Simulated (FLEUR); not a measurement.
# MnPt: a ladder in the smearing, part 3 of 4

Two starts of MnPt are run at each rung of the smearing. Which rung is enough?

FLEUR MaX-R8.1; PBE; all-electron FLAPW, Dirac cores, scalar-relativistic bands.

So far, largest spin moment in the muffin-tin sphere (μB): step 2 (rung 1 (width 0.5 eV), start ferro +) 2.80; step 4 (rung 2 (width 0.25 eV), start ferro +) 3.60; step 5 (rung 2 (width 0.25 eV), start antiferro q=(1/2,1/2,0) +-) 3.68; step 6 (rung 3 (width 0.12 eV), start ferro +) 3.78; step 7 (rung 3 (width 0.12 eV), start antiferro q=(1/2,1/2,0) +-) 3.77.

### Step 8. Rung 4 (width 0.05 eV), start ferro +

The k list default-1 (kpts.xml, not shown) is a Γ-centred 10×10×10 mesh.

Input file inp.xml:

```
<?xml version="1.0" encoding="UTF-8" standalone="no"?>
<fleurInput fleurInputVersion="0.39">
   <comment>
      MnPt
   </comment>
   <calculationSetup>
      <cutoffs Kmax="3.6" Gmax="10.8" GmaxXC="10.8" numbands="0"/>
      <scfLoop itmax="90" minDistance="0.00002" maxIterBroyd="15" imix="Anderson" alpha="0.05" precondParam="0.0" spinf="2.0" sdNocoIR="T"/>
      <coreElectrons ctail="T" frcor="F" kcrel="0" coretail_lmax="0"/>
      <xcFunctional name="pbe" relativisticCorrections="F"/>
      <magnetism jspins="2"/>
      <soc l_soc="F" theta="0.0" phi="0.0" spav="F"/>
      <expertModes spex="0" secvar="F"/>
      <geometryOptimization l_f="F" forcealpha="1.0" forcemix="BFGS" epsdisp="0.00001" epsforce="0.00001"/>
      <ldaU l_linMix="F" mixParam="0.05" spinf="1.0"/>
   </calculationSetup>
   <cell>
      <bzIntegration valenceElectrons="31.0" mode="hist" fermiSmearingEnergy="0.00183747">
         <kPointListSelection listName="default-1"/>
         <xi:include xmlns:xi="http://www.w3.org/2001/XInclude" href="kpts.xml"> </xi:include>
      </bzIntegration>
      <xi:include xmlns:xi="http://www.w3.org/2001/XInclude" href="sym.xml"> </xi:include>
      <bulkLattice scale="1.0">
         <bravaisMatrix>
            <row-1>    5.3479249326179996     0.0000000000000000     0.0000000000000000</row-1>
            <row-2>    0.0000000000000000     5.3479249326179996     0.0000000000000000</row-2>
            <row-3>    0.0000000000000000     0.0000000000000000     6.9163976160359999</row-3>
         </bravaisMatrix>
      </bulkLattice>
   </cell>
   <atomSpecies>
      <species name="Manganese 3.500" element="Mn" atomicNumber="25">
         <mtSphere radius="2.5" gridPoints="827" logIncrement="0.015"/>
         <atomicCutoffs lmax="10" lnonsphr="8"/>
         <electronConfig flipSpins="F">
            <coreConfig>(1s1/2) (2s1/2) (2p1/2) (2p3/2)</coreConfig>
            <valenceConfig>(3s1/2) (3p1/2) (3p3/2) (4s1/2) (3d3/2) (3d5/2)</valenceConfig>
            <stateOccupation state="(3d3/2)" spinUp="1.25" spinDown="0.75"/>
            <stateOccupation state="(3d5/2)" spinUp="3.0" spinDown="0.0"/>
         </electronConfig>
         <energyParameters s="4" p="4" d="3" f="4"/>
         <lo type="SCLO" l="0" n="3" eDeriv="0"/>
         <lo type="SCLO" l="1" n="3" eDeriv="0"/>
      </species>
      <species name="Platinum (Pt)" element="Pt" atomicNumber="78">
         <mtSphere radius="2.5" gridPoints="827" logIncrement="0.016"/>
         <atomicCutoffs lmax="10" lnonsphr="8"/>
         <electronConfig flipSpins="F">
            <coreConfig>(1s1/2) (2s1/2) (2p1/2) (2p3/2) (3s1/2) (3p1/2) (3p3/2) (4s1/2) (3d3/2) (3d5/2) (4p1/2) (4p3/2) (5s1/2) (4d3/2) (4d5/2) (4f5/2) (4f7/2)</coreConfig>
            <valenceConfig>(5p1/2) (5p3/2) (6s1/2) (5d3/2) (5d5/2)</valenceConfig>
            <stateOccupation state="(6s1/2)" spinUp="0.500000" spinDown="0.500000"/>
            <stateOccupation state="(5d3/2)" spinUp="1.800000" spinDown="1.800000"/>
            <stateOccupation state="(5d5/2)" spinUp="2.700000" spinDown="2.700000"/>
         </electronConfig>
         <energyParameters s="6" p="6" d="5" f="5"/>
         <lo type="SCLO" l="1" n="5" eDeriv="0"/>
      </species>
   </atomSpecies>
   <atomGroups>
      <atomGroup species="Manganese 3.500">
         <relPos label="                   1">.0000000000 .0000000000 .0000000000</relPos>
         <force calculate="T" relaxXYZ="TTT"/>
      </atomGroup>
      <atomGroup species="Platinum (Pt)">
         <relPos label="                   2">1.000/2.000 1.000/2.000 1.000/2.000</relPos>
         <force calculate="T" relaxXYZ="TTT"/>
      </atomGroup>
   </atomGroups>
   <output dos="F" band="F" slice="F">
      <bandDOS minEnergy="-.5*Htr" maxEnergy="0.5*Htr" sigma="0.015" storeEVData="T"/>
      <plotting iplot="0" polar="F">
         <plot TwoD="T" vec1="  1.0  0.0  0.0" vec2="  0.0  1.0  0.0" vec3="  0.0  0.0  1.0" zero="  0.0  0.0  0.0" file="plot"/>
      </plotting>
      <moessbauerParams electricFieldGradient="F" isomerShift="F" coreHyperfine="F" valenceHyperfine="F"/>
   </output>
</fleurInput>
```

Input file crystal.txt:

```
MnPt
&input film=F cartesian=F /
2.83000000000  0.00000000000  0.00000000000
0.00000000000  2.83000000000  0.00000000000
0.00000000000  0.00000000000  3.66000000000
1.8897261246
1.0 1.0 1.0

2
25 0.00000000000  0.00000000000  0.00000000000 : 3.500
78 0.50000000000  0.50000000000  0.50000000000

&kpt div1=10 div2=10 div3=10 gamma=T /
```

Command:

```sh
$ OMP_NUM_THREADS=1 inpgen -f crystal.txt > inpgen.log  # inp.xml is then edited as shown
$ OMP_NUM_THREADS=1 mpirun -n 2 fleur_MPI > fleur.log
```

Output:

```text
[banner, memory and clock lines left out]
Welcome to FLEUR        (www.flapw.de)
      MaX-Release 8.1          (www.max-centre.eu)

 ========== k-point set info ==========
 Selected k-point list: default-1
 k-point list type: mesh
 10 x 10 x 10
 Number of k points: 126

 [... set-up left out ...]
 Iteration:     1   Distance:      29.23463710 me/bohr^3
 Iteration:     2   Distance:      16.20702635 me/bohr^3
 Iteration:     3   Distance:      10.89032572 me/bohr^3
 Iteration:     4   Distance:       8.03067183 me/bohr^3
 Iteration:     5   Distance:       8.06751130 me/bohr^3
[...]
<sumOfEigenvalues value="   -11999.4221101603">
               <coreElectrons value="-11981.9959988534"/>
               <valenceElectrons value="-17.4261113069"/>
            </sumOfEigenvalues>
         [... left out ...]
            <freeEnergy value="-19605.4080560904"/>
            <extrapolationTo0K value="-19605.4079020288"/>
         </totalEnergy>
         <densityConvergence units="me/bohr^3">
            <chargeDensity spin="1" distance="0.0000075026"/>
            <chargeDensity spin="2" distance="0.0000090000"/>
            <overallChargeDensity distance="0.0000127542"/>
            <spinDensity distance="0.0000105786"/>
         </densityConvergence>
      </iteration>
```

Run time: 51 s. Hardware: 2 MPI ranks of Arm Neoverse V2, shared host; peak memory 0.17 GiB.

This step gave:

* free energy: -533490.3311 eV
* program's band gap on this mesh (in a metal only a level spacing): 0.01092 eV
* magnetization: 4.231 μB
* final state: ferromagnetic
* largest moment: 3.825 μB

The largest moment moves by +0.05 μB from rung 3, at 0.99 times its CPU time.

### Step 9. Rung 4 (width 0.05 eV), start antiferro q=(1/2,1/2,0) +-

The k list default-1 (kpts.xml, not shown) is a Γ-centred 5×10×10 mesh.

inp.xml, as its differences from that of step 8:

```diff
@@ -17,3 +17,3 @@
    <cell>
-      <bzIntegration valenceElectrons="31.0" mode="hist" fermiSmearingEnergy="0.00183747">
+      <bzIntegration valenceElectrons="62.0" mode="hist" fermiSmearingEnergy="0.00183747">
          <kPointListSelection listName="default-1"/>
@@ -24,4 +24,4 @@
          <bravaisMatrix>
-            <row-1>    5.3479249326179996     0.0000000000000000     0.0000000000000000</row-1>
-            <row-2>    0.0000000000000000     5.3479249326179996     0.0000000000000000</row-2>
+            <row-1>   10.6958498652359992     0.0000000000000000     0.0000000000000000</row-1>
+            <row-2>    5.3479249326179996     5.3479249326179996     0.0000000000000000</row-2>
             <row-3>    0.0000000000000000     0.0000000000000000     6.9163976160359999</row-3>
@@ -39,2 +39,15 @@
             <stateOccupation state="(3d5/2)" spinUp="3.0" spinDown="0.0"/>
+         </electronConfig>
+         <energyParameters s="4" p="4" d="3" f="4"/>
+         <lo type="SCLO" l="0" n="3" eDeriv="0"/>
+         <lo type="SCLO" l="1" n="3" eDeriv="0"/>
+      </species>
+      <species name="Manganese -3.500" element="Mn" atomicNumber="25">
+         <mtSphere radius="2.5" gridPoints="827" logIncrement="0.015"/>
+         <atomicCutoffs lmax="10" lnonsphr="8"/>
+         <electronConfig flipSpins="F">
+            <coreConfig>(1s1/2) (2s1/2) (2p1/2) (2p3/2)</coreConfig>
+            <valenceConfig>(3s1/2) (3p1/2) (3p3/2) (4s1/2) (3d3/2) (3d5/2)</valenceConfig>
+            <stateOccupation state="(3d3/2)" spinUp="0.75" spinDown="1.25"/>
+            <stateOccupation state="(3d5/2)" spinUp="0.0" spinDown="3.0"/>
          </electronConfig>
@@ -63,4 +76,9 @@
       </atomGroup>
+      <atomGroup species="Manganese -3.500">
+         <relPos label="                   2">1.000/2.000 .0000000000 .0000000000</relPos>
+         <force calculate="T" relaxXYZ="TTT"/>
+      </atomGroup>
       <atomGroup species="Platinum (Pt)">
-         <relPos label="                   2">1.000/2.000 1.000/2.000 1.000/2.000</relPos>
+         <relPos label="                   3">.0000000000 1.000/2.000 1.000/2.000</relPos>
+         <relPos label="                   4">1.000/2.000 1.000/2.000 1.000/2.000</relPos>
          <force calculate="T" relaxXYZ="TTT"/>
```

Input file crystal.txt:

```
MnPt
&input film=F cartesian=F /
5.66000000000  0.00000000000  0.00000000000
2.83000000000  2.83000000000  0.00000000000
0.00000000000  0.00000000000  3.66000000000
1.8897261246
1.0 1.0 1.0

4
25 0.00000000000  0.00000000000  0.00000000000 : 3.500
25 0.50000000000  0.00000000000  0.00000000000 : -3.500
78 0.00000000000  0.50000000000  0.50000000000
78 0.50000000000  0.50000000000  0.50000000000

&kpt div1=5 div2=10 div3=10 gamma=T /
```

Output:

```text
[banner, memory and clock lines left out]
Welcome to FLEUR        (www.flapw.de)
      MaX-Release 8.1          (www.max-centre.eu)

 ========== k-point set info ==========
 Selected k-point list: default-1
 k-point list type: mesh
 5 x 10 x 10
 Number of k points: 108

 [... set-up left out ...]
 Iteration:     1   Distance:      24.69305035 me/bohr^3
 Iteration:     2   Distance:      15.66032429 me/bohr^3
 Iteration:     3   Distance:      10.76387805 me/bohr^3
 Iteration:     4   Distance:       6.85341343 me/bohr^3
 Iteration:     5   Distance:       5.49599886 me/bohr^3
[...]
<sumOfEigenvalues value="   -23999.2877798175">
               <coreElectrons value="-23964.2097592237"/>
               <valenceElectrons value="-35.0780205938"/>
            </sumOfEigenvalues>
         [... left out ...]
            <freeEnergy value="-39210.8408495966"/>
            <extrapolationTo0K value="-39210.8407581820"/>
         </totalEnergy>
         <densityConvergence units="me/bohr^3">
            <chargeDensity spin="1" distance="0.0000058838"/>
            <chargeDensity spin="2" distance="0.0000050393"/>
            <overallChargeDensity distance="0.0000083846"/>
            <spinDensity distance="0.0000070517"/>
         </densityConvergence>
      </iteration>
```

It took 3.7 min on 2 MPI ranks; peak memory 0.25 GiB; 7.4 min of CPU time.

Read from the output:

* free energy: -1066981.3354 eV
* program's band gap on this mesh (in a metal only a level spacing): 1.71e-8 eV
* magnetization: 0 μB
* final state: antiferromagnetic
* largest moment: 3.775 μB

This start lies -336.6 meV a seeded atom from the first, a change of -15.8 meV since rung 3; its largest moment is 3.77 μB.

### Step 10. Rung 5 (width 0.02 eV), start ferro +

The k list default-1 (kpts.xml, not shown) is a Γ-centred 10×10×10 mesh.

inp.xml, as its differences from that of step 9:

```diff
@@ -17,3 +17,3 @@
    <cell>
-      <bzIntegration valenceElectrons="62.0" mode="hist" fermiSmearingEnergy="0.00183747">
+      <bzIntegration valenceElectrons="31.0" mode="hist" fermiSmearingEnergy="0.00073499">
          <kPointListSelection listName="default-1"/>
@@ -24,4 +24,4 @@
          <bravaisMatrix>
-            <row-1>   10.6958498652359992     0.0000000000000000     0.0000000000000000</row-1>
-            <row-2>    5.3479249326179996     5.3479249326179996     0.0000000000000000</row-2>
+            <row-1>    5.3479249326179996     0.0000000000000000     0.0000000000000000</row-1>
+            <row-2>    0.0000000000000000     5.3479249326179996     0.0000000000000000</row-2>
             <row-3>    0.0000000000000000     0.0000000000000000     6.9163976160359999</row-3>
@@ -39,15 +39,2 @@
             <stateOccupation state="(3d5/2)" spinUp="3.0" spinDown="0.0"/>
-         </electronConfig>
-         <energyParameters s="4" p="4" d="3" f="4"/>
-         <lo type="SCLO" l="0" n="3" eDeriv="0"/>
-         <lo type="SCLO" l="1" n="3" eDeriv="0"/>
-      </species>
-      <species name="Manganese -3.500" element="Mn" atomicNumber="25">
-         <mtSphere radius="2.5" gridPoints="827" logIncrement="0.015"/>
-         <atomicCutoffs lmax="10" lnonsphr="8"/>
-         <electronConfig flipSpins="F">
-            <coreConfig>(1s1/2) (2s1/2) (2p1/2) (2p3/2)</coreConfig>
-            <valenceConfig>(3s1/2) (3p1/2) (3p3/2) (4s1/2) (3d3/2) (3d5/2)</valenceConfig>
-            <stateOccupation state="(3d3/2)" spinUp="0.75" spinDown="1.25"/>
-            <stateOccupation state="(3d5/2)" spinUp="0.0" spinDown="3.0"/>
          </electronConfig>
@@ -76,9 +63,4 @@
       </atomGroup>
-      <atomGroup species="Manganese -3.500">
-         <relPos label="                   2">1.000/2.000 .0000000000 .0000000000</relPos>
-         <force calculate="T" relaxXYZ="TTT"/>
-      </atomGroup>
       <atomGroup species="Platinum (Pt)">
-         <relPos label="                   3">.0000000000 1.000/2.000 1.000/2.000</relPos>
-         <relPos label="                   4">1.000/2.000 1.000/2.000 1.000/2.000</relPos>
+         <relPos label="                   2">1.000/2.000 1.000/2.000 1.000/2.000</relPos>
          <force calculate="T" relaxXYZ="TTT"/>
```

Input file crystal.txt:

```
MnPt
&input film=F cartesian=F /
2.83000000000  0.00000000000  0.00000000000
0.00000000000  2.83000000000  0.00000000000
0.00000000000  0.00000000000  3.66000000000
1.8897261246
1.0 1.0 1.0

2
25 0.00000000000  0.00000000000  0.00000000000 : 3.500
78 0.50000000000  0.50000000000  0.50000000000

&kpt div1=10 div2=10 div3=10 gamma=T /
```

Output:

```text
[banner, memory and clock lines left out]
Welcome to FLEUR        (www.flapw.de)
      MaX-Release 8.1          (www.max-centre.eu)

 ========== k-point set info ==========
 Selected k-point list: default-1
 k-point list type: mesh
 10 x 10 x 10
 Number of k points: 126

 [... set-up left out ...]
 Iteration:     1   Distance:      29.29637019 me/bohr^3
 Iteration:     2   Distance:      16.18605598 me/bohr^3
 Iteration:     3   Distance:      10.90028482 me/bohr^3
 Iteration:     4   Distance:       8.30447861 me/bohr^3
 Iteration:     5   Distance:       8.28707386 me/bohr^3
[...]
<sumOfEigenvalues value="   -11999.4055350325">
               <coreElectrons value="-11981.9807639484"/>
               <valenceElectrons value="-17.4247710841"/>
            </sumOfEigenvalues>
         [... left out ...]
            <freeEnergy value="-19605.4079280397"/>
            <extrapolationTo0K value="-19605.4079050826"/>
         </totalEnergy>
         <densityConvergence units="me/bohr^3">
            <chargeDensity spin="1" distance="0.0000090400"/>
            <chargeDensity spin="2" distance="0.0000092301"/>
            <overallChargeDensity distance="0.0000118830"/>
            <spinDensity distance="0.0000138790"/>
         </densityConvergence>
      </iteration>
```

The job ended after 52 s (2 MPI ranks; peak memory 0.17 GiB; 1.7 min of CPU time).

Numbers from this step:

```
free energy                                                       : -533490.3276 eV
program's band gap on this mesh (in a metal only a level spacing) : 0.005144 eV
magnetization                                                     : 4.245 μB
final state                                                       : ferromagnetic
largest moment                                                    : 3.834 μB
```

The largest moment moves by +0.01 μB from rung 4, at 1.0 times its CPU time.

### Step 11. Rung 5 (width 0.02 eV), start antiferro q=(1/2,1/2,0) +-

The k list default-1 (kpts.xml, not shown) is a Γ-centred 5×10×10 mesh.

inp.xml, as its differences from that of step 10:

```diff
@@ -17,3 +17,3 @@
    <cell>
-      <bzIntegration valenceElectrons="31.0" mode="hist" fermiSmearingEnergy="0.00073499">
+      <bzIntegration valenceElectrons="62.0" mode="hist" fermiSmearingEnergy="0.00073499">
          <kPointListSelection listName="default-1"/>
@@ -24,4 +24,4 @@
          <bravaisMatrix>
-            <row-1>    5.3479249326179996     0.0000000000000000     0.0000000000000000</row-1>
-            <row-2>    0.0000000000000000     5.3479249326179996     0.0000000000000000</row-2>
+            <row-1>   10.6958498652359992     0.0000000000000000     0.0000000000000000</row-1>
+            <row-2>    5.3479249326179996     5.3479249326179996     0.0000000000000000</row-2>
             <row-3>    0.0000000000000000     0.0000000000000000     6.9163976160359999</row-3>
@@ -39,2 +39,15 @@
             <stateOccupation state="(3d5/2)" spinUp="3.0" spinDown="0.0"/>
+         </electronConfig>
+         <energyParameters s="4" p="4" d="3" f="4"/>
+         <lo type="SCLO" l="0" n="3" eDeriv="0"/>
+         <lo type="SCLO" l="1" n="3" eDeriv="0"/>
+      </species>
+      <species name="Manganese -3.500" element="Mn" atomicNumber="25">
+         <mtSphere radius="2.5" gridPoints="827" logIncrement="0.015"/>
+         <atomicCutoffs lmax="10" lnonsphr="8"/>
+         <electronConfig flipSpins="F">
+            <coreConfig>(1s1/2) (2s1/2) (2p1/2) (2p3/2)</coreConfig>
+            <valenceConfig>(3s1/2) (3p1/2) (3p3/2) (4s1/2) (3d3/2) (3d5/2)</valenceConfig>
+            <stateOccupation state="(3d3/2)" spinUp="0.75" spinDown="1.25"/>
+            <stateOccupation state="(3d5/2)" spinUp="0.0" spinDown="3.0"/>
          </electronConfig>
@@ -63,4 +76,9 @@
       </atomGroup>
+      <atomGroup species="Manganese -3.500">
+         <relPos label="                   2">1.000/2.000 .0000000000 .0000000000</relPos>
+         <force calculate="T" relaxXYZ="TTT"/>
+      </atomGroup>
       <atomGroup species="Platinum (Pt)">
-         <relPos label="                   2">1.000/2.000 1.000/2.000 1.000/2.000</relPos>
+         <relPos label="                   3">.0000000000 1.000/2.000 1.000/2.000</relPos>
+         <relPos label="                   4">1.000/2.000 1.000/2.000 1.000/2.000</relPos>
          <force calculate="T" relaxXYZ="TTT"/>
```

Input file crystal.txt:

```
MnPt
&input film=F cartesian=F /
5.66000000000  0.00000000000  0.00000000000
2.83000000000  2.83000000000  0.00000000000
0.00000000000  0.00000000000  3.66000000000
1.8897261246
1.0 1.0 1.0

4
25 0.00000000000  0.00000000000  0.00000000000 : 3.500
25 0.50000000000  0.00000000000  0.00000000000 : -3.500
78 0.00000000000  0.50000000000  0.50000000000
78 0.50000000000  0.50000000000  0.50000000000

&kpt div1=5 div2=10 div3=10 gamma=T /
```

Output:

```text
[banner, memory and clock lines left out]
Welcome to FLEUR        (www.flapw.de)
      MaX-Release 8.1          (www.max-centre.eu)

 ========== k-point set info ==========
 Selected k-point list: default-1
 k-point list type: mesh
 5 x 10 x 10
 Number of k points: 108

 [... set-up left out ...]
 Iteration:     1   Distance:      24.51623870 me/bohr^3
 Iteration:     2   Distance:      15.69143101 me/bohr^3
 Iteration:     3   Distance:      10.70922392 me/bohr^3
 Iteration:     4   Distance:       6.85173835 me/bohr^3
 Iteration:     5   Distance:       5.45846583 me/bohr^3
[...]
<sumOfEigenvalues value="   -23999.2833174407">
               <coreElectrons value="-23964.2058555548"/>
               <valenceElectrons value="-35.0774618859"/>
            </sumOfEigenvalues>
         [... left out ...]
            <freeEnergy value="-39210.8407797762"/>
            <extrapolationTo0K value="-39210.8407693673"/>
         </totalEnergy>
         <densityConvergence units="me/bohr^3">
            <chargeDensity spin="1" distance="0.0000062331"/>
            <chargeDensity spin="2" distance="0.0000093018"/>
            <overallChargeDensity distance="0.0000103801"/>
            <spinDensity distance="0.0000119585"/>
         </densityConvergence>
      </iteration>
```

Wall time 3.6 min (2 MPI ranks); peak memory 0.26 GiB.

This step gave:

```yaml
free_energy: -1066981.3335 eV
program_s_band_gap_on_this_mesh_in_a_metal_only_a_level_spacing: 1.86e-8 eV
magnetization: 0 μB
final_state: antiferromagnetic
largest_moment: 3.774 μB
```

This start lies -339.1 meV a seeded atom from the first, a change of -2.5 meV since rung 4; its largest moment is 3.77 μB.

[end of part 3 of 4]

[Logs and program files are shortened in this print: banners, set-up blocks, solver, clock and traceback lines can be left out without a mark of their own.]

[Logs are printed without paths, hosts, clocks, repeated set-up lines and the standing remarks that a program may print on its own settings, such as how far it seeks lower states.]

[Hosts, paths, dates, database ids (printed as entryN), source tags and the programs' standing remarks are cut or masked in the printed files.]

[Where a cell is said to come from a database of computed structures, the database is the Materials Project.]
